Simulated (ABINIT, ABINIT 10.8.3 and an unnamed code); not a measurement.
# LiHS (Ama2): one GW calculation in two programs

Wanted: a cross-check of GW on LiHS (Ama2) between programs and kinds of potentials.

Program: ABINIT 10.8.3 and the unnamed code. Level of theory: PBEsol and many-body steps on it, plane waves. Results are calculated unless marked as measured.

This is a report of a sequence of runs, with most program output left out.

## (1) Set-up

Symmetry: Ama2, No. 40, orthorhombic system. The conventional cell has a = 6.157 Å, b = 5.618 Å, c = 5.515 Å, α = 90.00°, β = 90.00°, γ = 90.00°. Li has 4 S at 2.49 to 2.51 Å nearest. Nearest to H lie 1 S at 1.35 Å. Nearest to S lie 1 H at 1.35 Å and 4 Li at 2.49 to 2.51 Å. Farther neighbours and most contacts between anions are not listed.

The cell and positions come from the Crystallography Open Database and are kept as given unless a step says otherwise.

## (2) Empty states on the mesh, 2×2×2 mesh, 180 bands

This step: ABINIT 10.8.3; DFT, PBEsol, plane waves, norm-conserving pseudopotentials.

The sums over transitions need many empty states on a uniform mesh; this step solves for them.

File run.abi:

```
acell 3*1.0 Angstrom
rprim 
  6.156870000000 0.000000000000 0.000000000000
  0.000000000000 2.809205000000 2.757390000000
  0.000000000000 -2.809205000000 2.757390000000
ntypat 3
znucl 3 1 16
natom 6
typat 1 1 2 2 3 3
xred 
  0.500000000000 0.501660000000 0.501660000000
  0.000000000000 0.501660000000 0.501660000000
  0.250000000000 0.133090000000 0.983490000000
  0.750000000000 0.983490000000 0.133090000000
  0.750000000000 0.998760000000 0.475340000000
  0.250000000000 0.475340000000 0.998760000000
pp_dirpath "pseudos"
pseudos "Li.upf, H.upf, S.upf"
ecut 33
ngkpt 2 2 2
nshiftk 1
shiftk 0 0 0
kptopt 1
chksymbreak 0
iscf -2
irdden 1
istwfk *1
nband 180
nbdbuf 16
tolwfr 1e-09
nstep 60
prtvol 0
indata_prefix "in"
outdata_prefix "out"
tmpdata_prefix "tmp"
```

Command:

```bash
> OMP_NUM_THREADS=1 mpirun -n 4 abinit run.abi > log
```

Numbers from this step:

```
gap                                                           : 3.330 eV
k of the valence top                                          : 0, 0, 0
k of the conduction bottom                                    : 0, 0, 0
least direct gap                                              : 3.330 eV
k points computed                                             : 6
lowest point of the top converged band, above the valence top : 73.3633 eV
```

On this mesh the gap is 3.330 eV.

The density comes from a self-consistent run that is not shown.

## (3) Screening, 2×2×2 mesh, 73 bands, screening to 114.3 eV

The RPA dielectric matrix is built and inverted for each q.

This step: RPA screening on PBEsol, plane waves, norm-conserving pseudopotentials.

run.abi, as its differences from that of step 2:

```diff
@@ -24,10 +24,11 @@
 chksymbreak 0
-iscf -2
-irdden 1
 istwfk *1
-nband 180
-nbdbuf 16
-tolwfr 1e-09
-nstep 60
-prtvol 0
+occopt 1
+irdwfk 1
+optdriver 3
+nband 73
+ecuteps 4.2
+inclvkb 2
+awtr 1
+symchi 1
 indata_prefix "in"
```

Numbers from this step:

| Property | Result |
| --- | --- |
| ε∞ with local fields, on this mesh, along the program's q direction | 3.727 |
| the same without local fields | 4.617 |
| plasma frequency | 17.00 eV |
| plane waves in the screening matrix | 283 |

Local fields lower ε∞ by 19 %. On a Γ-centred mesh this coarse the value itself is usually too large, while a short band sum pulls it down.

## (4) ABINIT, norm-conserving, Godby-Needs plasmon pole

The self-energy is evaluated for the states that the input lists, and the levels follow from it, in one-shot runs by the linearised quasiparticle equation.

This step: G0W0 on PBEsol, plane waves, norm-conserving pseudopotentials.

run.abi, as its differences from that of step 3:

```diff
@@ -27,8 +27,15 @@
 irdwfk 1
-optdriver 3
+optdriver 4
 nband 73
+gwcalctyp 0
+ecutsigx 33
+symsigma 1
+nkptgw 1
+kptgw 
+  0.0000000000 0.0000000000 0.0000000000
+bdgw 
+  9 12
 ecuteps 4.2
-inclvkb 2
-awtr 1
-symchi 1
+irdscr 1
+ppmodel 1
 indata_prefix "in"
```

Numbers from this step:

```
G0W0 gap on the points computed              : 5.473 eV
starting gap on the mesh                     : 3.330 eV
k of the valence top                         : 0, 0, 0
k of the conduction bottom                   : 0, 0, 0
Z at the valence top                         : 0.797
Z at the conduction bottom                   : 0.827
least direct G0W0 gap on the computed points : 5.473 eV
```

The gap on the mesh goes from 3.33 eV to 5.47 eV, a correction of +2.14 eV.

## (5) Screening, 2×2×2 mesh, 73 bands, screening to 114.3 eV

This step: RPA screening on PBEsol, plane waves, norm-conserving pseudopotentials.

run.abi, as its differences from that of step 4:

```diff
@@ -27,15 +27,14 @@
 irdwfk 1
-optdriver 4
+optdriver 3
 nband 73
-gwcalctyp 0
-ecutsigx 33
-symsigma 1
-nkptgw 1
-kptgw 
-  0.0000000000 0.0000000000 0.0000000000
-bdgw 
-  9 12
 ecuteps 4.2
-irdscr 1
-ppmodel 1
+inclvkb 2
+awtr 1
+symchi 1
+gwcalctyp 2
+nfreqre 16
+freqremax 40 eV
+nfreqim 8
+spmeth 1
+nomegasf 120
 indata_prefix "in"
```

This step gave:

- ε∞ with local fields, on this mesh, along the program's q direction: 3.736
- the same without local fields: 4.631
- plasma frequency: 17.00 eV
- plane waves in the screening matrix: 283

## (6) ABINIT, norm-conserving, contour deformation

This step: G0W0 on PBEsol, plane waves, norm-conserving pseudopotentials.

run.abi, as its differences from that of step 5:

```diff
@@ -27,14 +27,14 @@
 irdwfk 1
-optdriver 3
+optdriver 4
 nband 73
+gwcalctyp 2
+ecutsigx 33
+symsigma 1
+nkptgw 1
+kptgw 
+  0.0000000000 0.0000000000 0.0000000000
+bdgw 
+  9 12
 ecuteps 4.2
-inclvkb 2
-awtr 1
-symchi 1
-gwcalctyp 2
-nfreqre 16
-freqremax 40 eV
-nfreqim 8
-spmeth 1
-nomegasf 120
+irdscr 1
 indata_prefix "in"
```

Numbers from this step:

```yaml
g0w0_gap_on_the_points_computed: 5.453 eV
starting_gap_on_the_mesh: 3.330 eV
k_of_the_valence_top: 0, 0, 0
k_of_the_conduction_bottom: 0, 0, 0
z_at_the_valence_top: 0.786
z_at_the_conduction_bottom: 0.818
least_direct_g0w0_gap_on_the_computed_points: 5.453 eV
```

Against G0W0 in ABINIT (2×2×2 mesh, 73 bands, screening to 114.3 eV, Godby-Needs plasmon pole), the gap moves by −0.020 eV.

## (7) the unnamed code, norm-conserving, Godby-Needs plasmon pole

This step: unnamed code; G0W0 on PBEsol, plane waves, norm-conserving pseudopotentials.

G0W0 replaces the xc potential by the self-energy, built once from these orbitals. Only a window of levels is corrected, while the sums run over the empty bands that the input names.

File input.yaml:

```yaml
crystal:
  lattice:
    - [6.15687, 0.0, 0.0]
    - [0.0, 2.809205, 2.75739]
    - [0.0, -2.809205, 2.75739]
  atoms:
    - { symbol: Li, position: [0.5, 0.50166, 0.50166] }
    - { symbol: Li, position: [0.0, 0.50166, 0.50166] }
    - { symbol: H, position: [0.25, 0.13309, 0.98349] }
    - { symbol: H, position: [0.75, 0.98349, 0.13309] }
    - { symbol: S, position: [0.75, 0.99876, 0.47534] }
    - { symbol: S, position: [0.25, 0.47534, 0.99876] }
kpoints:
  mp_grid: { grid: [2, 2, 2] }
hamiltonian:
  xc: pbesol
  pseudopotentials: { kind: nc, accuracy: standard }
scf:
  occupations: { method: fixed }
gw:
  n_empty_bands: 63
  ecut_chi: 114.29
  qp_bands: [v2, c2]
  qp_kpoints: [[0.0, 0.0, 0.0]]
  screening: { model: godby_needs }
  pair_densities: pseudo
  plasmon_pole_fit_frequency: 17.0034
basis:
  ecutwfc: 897.98
```

Command:

```bash
> dft run input.yaml --threads 4 --pin off --max-ram 5529MiB --backend cpu --events-out ev --progress --plain --runs-dir out
```

Wall time 5.1 s (4 threads); peak memory 0.5 GiB; 19 s of CPU time.

This step gave:

| Quantity | Value |
| --- | --- |
| G0W0 gap on the points computed | 5.528 eV |
| starting gap on the mesh | 3.310 eV |
| Z at the valence top | 0.7864 |
| Z at the conduction bottom | 0.8162 |
| k of the valence top | 0, 0, 0 |
| k of the conduction bottom | 0, 0, 0 |
| gap by the linearised equation | 5.549 eV |

Against G0W0 in ABINIT (2×2×2 mesh, 73 bands, screening to 114.3 eV, Godby-Needs plasmon pole), the gap moves by +0.055 eV.

## (8) the unnamed code, PAW, contour deformation

This step: G0W0 on PBEsol, plane waves, PAW.

input.yaml, as its differences from that of step 7:

```diff
@@ -16,3 +16,2 @@
   xc: pbesol
-  pseudopotentials: { kind: nc, accuracy: standard }
 scf:
@@ -24,6 +23,2 @@
   qp_kpoints: [[0.0, 0.0, 0.0]]
-  screening: { model: godby_needs }
-  pair_densities: pseudo
-  plasmon_pole_fit_frequency: 17.0034
-basis:
-  ecutwfc: 897.98
+  screening: { model: contour_deformation }
```

The job ended after 2.9 s (4 threads; peak memory 0.36 GiB; 9.1 s of CPU time).

This step gave:

```yaml
g0w0_gap_on_the_points_computed: 5.353 eV
starting_gap_on_the_mesh: 3.309 eV
z_at_the_valence_top: 0.7793
z_at_the_conduction_bottom: 0.8091
k_of_the_valence_top: 0, 0, 0
k_of_the_conduction_bottom: 0, 0, 0
gap_by_the_linearised_equation: 5.380 eV
```

Against G0W0 in ABINIT (2×2×2 mesh, 73 bands, screening to 114.3 eV, contour deformation), the gap moves by −0.100 eV.

## (9) the unnamed code, norm-conserving, contour deformation

This step: G0W0 on PBEsol, plane waves, norm-conserving pseudopotentials.

input.yaml, as its differences from that of step 8:

```diff
@@ -16,2 +16,3 @@
   xc: pbesol
+  pseudopotentials: { kind: nc, accuracy: standard }
 scf:
@@ -24 +25,4 @@
   screening: { model: contour_deformation }
+  pair_densities: pseudo
+basis:
+  ecutwfc: 897.98
```

Elapsed: 5.2 s, on 4 threads; peak memory 0.5 GiB.

Numbers from this step:

```
G0W0 gap on the points computed : 5.505 eV
starting gap on the mesh        : 3.310 eV
k of the valence top            : 0, 0, 0
k of the conduction bottom      : 0, 0, 0
gap by the linearised equation  : 5.536 eV
```

Against G0W0 in ABINIT (2×2×2 mesh, 73 bands, screening to 114.3 eV, contour deformation), the gap moves by +0.052 eV.

## (10) The runs together

Times are wall times on the hardware named with each run, good to a factor of about two.

| run | mesh | bands | screening cutoff (eV) | DFT gap (eV) | gap on the mesh (eV) | direct (eV) | ε∞ used | time |
| --- | --- | --- | --- | --- | --- | --- | --- | --- |
| ABINIT, norm-conserving, Godby-Needs plasmon pole | 2×2×2 | 73 | 114.3 | 3.330 | 5.473 | 5.473 | 3.73 | - |
| ABINIT, norm-conserving, contour deformation | 2×2×2 | 73 | 114.3 | 3.330 | 5.453 | 5.453 | 3.74 | - |
| unnamed code, norm-conserving, Godby-Needs plasmon pole | 2×2×2 | 73 | 114.29 | 3.310 | 5.528 | - | 3.62 | 5.1 s |
| unnamed code, PAW, contour deformation | 2×2×2 | 73 | 114.29 | 3.309 | 5.353 | - | 3.63 | 2.9 s |
| unnamed code, norm-conserving, contour deformation | 2×2×2 | 73 | 114.29 | 3.310 | 5.505 | - | 3.62 | 5.2 s |

## (11) Results

```yaml
abinit_norm_conserving_godby_needs_plasmon_pole: 5.473 eV
abinit_norm_conserving_contour_deformation: 5.453 eV
dft_norm_conserving_godby_needs_plasmon_pole: 5.528 eV
dft_paw_contour_deformation: 5.353 eV
dft_norm_conserving_contour_deformation: 5.505 eV
known_limits: not at the basis limit; coarse k mesh
```

unnamed code, norm-conserving, Godby-Needs plasmon pole lies +0.055 eV from ABINIT, norm-conserving, Godby-Needs plasmon pole; the starts differ by −0.020 eV and the shifts by +0.075 eV. The unnamed code solves the quasiparticle equation for its root while ABINIT linearises it; linearised, the unnamed code gives 5.549 eV, +0.076 eV from ABINIT. The unnamed code, PAW, contour deformation lies −0.100 eV from ABINIT, norm-conserving, contour deformation; the starts differ by −0.021 eV and the shifts by −0.079 eV. The unnamed code solves the quasiparticle equation for its root while ABINIT linearises it; linearised, the unnamed code gives 5.380 eV, −0.073 eV from ABINIT. The unnamed code, norm-conserving, contour deformation lies +0.052 eV from ABINIT, norm-conserving, contour deformation; the starts differ by −0.020 eV and the shifts by +0.072 eV. The unnamed code solves the quasiparticle equation for its root while ABINIT linearises it; linearised, the unnamed code gives 5.536 eV, +0.083 eV from ABINIT. Rows with PAW differ in potentials and in the treatment of core-valence exchange; only pairs with norm-conserving files and the same frequency model test the programs themselves. The unnamed code builds its density on the GW mesh itself and its time holds the whole chain; ABINIT read a density from a denser mesh. Bands and cutoff are finite, so the gap is not at the basis limit. The miss can reach some tenths of an eV and take either sign; the mesh is an error of its own. In the G0W0 runs levels were corrected at 1 k point alone, so a gap called «on the mesh» is the least over those, and an edge elsewhere would be missed. Mesh or cutoff lie under what a gap needs, so these runs test behaviour and cost; their gaps are not to be quoted. The 2×2×2 mesh is coarse for this cell (its supercell is 8 Å along the shortest edge). The RPA ε∞ on it, from the PBEsol start, is 3.28, 3.75 and 3.84; such meshes misread the long-range screening, most where the gap is narrow.

[Paths, hosts, dates, memory and timing lines, banners, echoed tables and standing remarks are left out of the program output.]

[Logs are printed without paths, hosts, clocks, repeated set-up lines and the standing remarks that a program may print on its own settings, such as how far it seeks lower states.]

[Runs of the session that timed out or met a known fault of the program may be left out.]

[Hosts, paths, dates, database ids (printed as entryN), source tags and the programs' standing remarks are cut or masked in the printed files.]

[G0W0 gaps are taken among the corrected bands and points alone; a level outside them can change the order at an edge.]

[Where the unnamed code stands beside ABINIT at settings called matched, ABINIT's density can come from a denser mesh and the files from another edition; pairs whose starting gaps differed by over 0.03 eV were left out, so agreement reads better than it is.]
